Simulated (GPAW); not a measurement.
An input for GPAW 26.7.0 (Bi2Te2Se (R-3m)):

```python
import json
import numpy as np
from gpaw.mpi import world
from gpaw.response.g0w0 import G0W0

gw = G0W0('full.gpw',
    filename='gw',
    kpts=[0],
    bands=(22, 26),
    ecut=78,
    nbands=267,
    integrate_gamma='WS',
    ppa=True)
gw.calculate()
res = {mode: {k: v for k, v in r.items() if k != 'sigma_eskwn'}
       for mode, r in gw.all_results.items()}

if world.rank == 0:
    with open('result.json', 'w') as f:
        json.dump(res, f, default=lambda x: x.tolist())
```

```sh
mpirun -n 8 gpaw python run.py
```

The stored states that it reads are on a 4×4×4 mesh. Symmetry: R-3m, No. 166, trigonal system. Conventional cell: a = 4.322 Å, b = 4.322 Å, c = 31.757 Å, α = 90.00°, β = 90.00°, γ = 120.00°. Bi has 3 Te at 3.05 Å and 3 Se at 3.11 Å nearest. Nearest to Te lie 3 Bi at 3.05 Å. Nearest to Se lie 6 Bi at 3.11 Å. Farther neighbours and most contacts between anions are not listed.

Q: Estimate wall time and host memory on 8 MPI ranks of Intel Xeon Platinum 8259CL at 2.50GHz (Skylake/Cascade Lake), shared host.

It took 23 min; on shared hardware allow 12 min to 46 min. Peak host memory was 8.9 GiB.

The screening grows as filled bands × empty bands × pairs of k points, times the square of the screening basis for the matrix.

[Paths, hosts, dates, memory and timing lines, banners, echoed tables and standing remarks are left out of the program output.]

[Logs are printed without paths, hosts, clocks, repeated set-up lines and the standing remarks that a program may print on its own settings, such as how far it seeks lower states.]

[Runs of the session that timed out or met a known fault of the program may be left out.]

[Hosts, paths, dates, database ids (printed as entryN), source tags and the programs' standing remarks are cut or masked in the printed files.]
